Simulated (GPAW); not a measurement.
GaAs (P6_3mc), treated twice.

It takes space group P6_3mc (No. 186, hexagonal). The conventional cell has a = 3.994 Å, b = 3.994 Å, c = 6.586 Å, α = 90.00°, β = 90.00°, γ = 120.00°. Nearest to Ga lie 4 As at 2.45 to 2.46 Å. As has 4 Ga at 2.45 to 2.46 Å nearest. Farther neighbours are not listed.

```cif
data_structure
_symmetry_space_group_name_H-M 'P 1'
_symmetry_Int_Tables_number 1
_cell_length_a 3.9936
_cell_length_b 3.9936
_cell_length_c 6.5861
_cell_angle_alpha 90.000
_cell_angle_beta 90.000
_cell_angle_gamma 120.000
_cell_volume 90.97
loop_
_atom_site_label
_atom_site_type_symbol
_atom_site_fract_x
_atom_site_fract_y
_atom_site_fract_z
_atom_site_occupancy
Ga1 Ga 0.33333 0.66667 0.00000 1
Ga2 Ga 0.66667 0.33333 0.50000 1
As3 As 0.33333 0.66667 0.37402 1
As4 As 0.66667 0.33333 0.87402 1
```

The cell and positions are those that the Materials Project relaxed with its own functionals (PBE, PBE+U or r2SCAN), kept fixed. This is not the form that GaAs usually takes at ambient conditions.

The first (GPAW, G0W0 on LDA, PAW, 3×3×2 mesh, 194 bands, screening to 96 eV, Godby-Needs plasmon pole) moved the gap on the mesh from 0.31 eV to 1.50 eV.

**Question.** What gap does the second give (GPAW, G0W0 on LDA, extrapolated in the cutoff, PAW, 3×3×2 mesh, screening to 160 eV, Godby-Needs plasmon pole)?

1.61 eV, that is +0.11 eV from the first. 

These stock PAW sets were not made for GW; the filled d or f shell of As and Ga lies in the frozen core, which bears on start and correction.

In the G0W0, extrapolated in the cutoff run levels were corrected at 1 k point alone, so a gap called «on the mesh» is the least over those, and an edge elsewhere would be missed.

Measured cost of this study's runs, whether or not they are used above (GPAW, LDA, GaAs, 4 atoms, cutoff 450 eV), all on 4 MPI ranks of Arm Neoverse V1, shared host:

| run | k-mesh | bands | screening cutoff | frequencies | wall time |
| --- | --- | --- | --- | --- | --- |
| SCF | 6×6×4 | – | – | – | 5.5 s |
| states at fixed density | 3×3×2 | 428 | – | – | 23 s |
| G0W0 | 3×3×2 | 194 | 96 eV | plasmon pole | 16 s |
| G0W0 | 3×3×2 | – | 160 eV | plasmon pole | 2 min |

Each time is that of one step. Some steps read the files of earlier runs, which need not all be listed here.

[Paths, hosts, dates, memory and timing lines, banners, echoed tables and standing remarks are left out of the program output.]

[Logs are printed without paths, hosts, clocks, repeated set-up lines and the standing remarks that a program may print on its own settings, such as how far it seeks lower states.]

[Runs of the session that timed out or met a known fault of the program may be left out.]

[Hosts, paths, dates, database ids (printed as entryN), source tags and the programs' standing remarks are cut or masked in the printed files.]
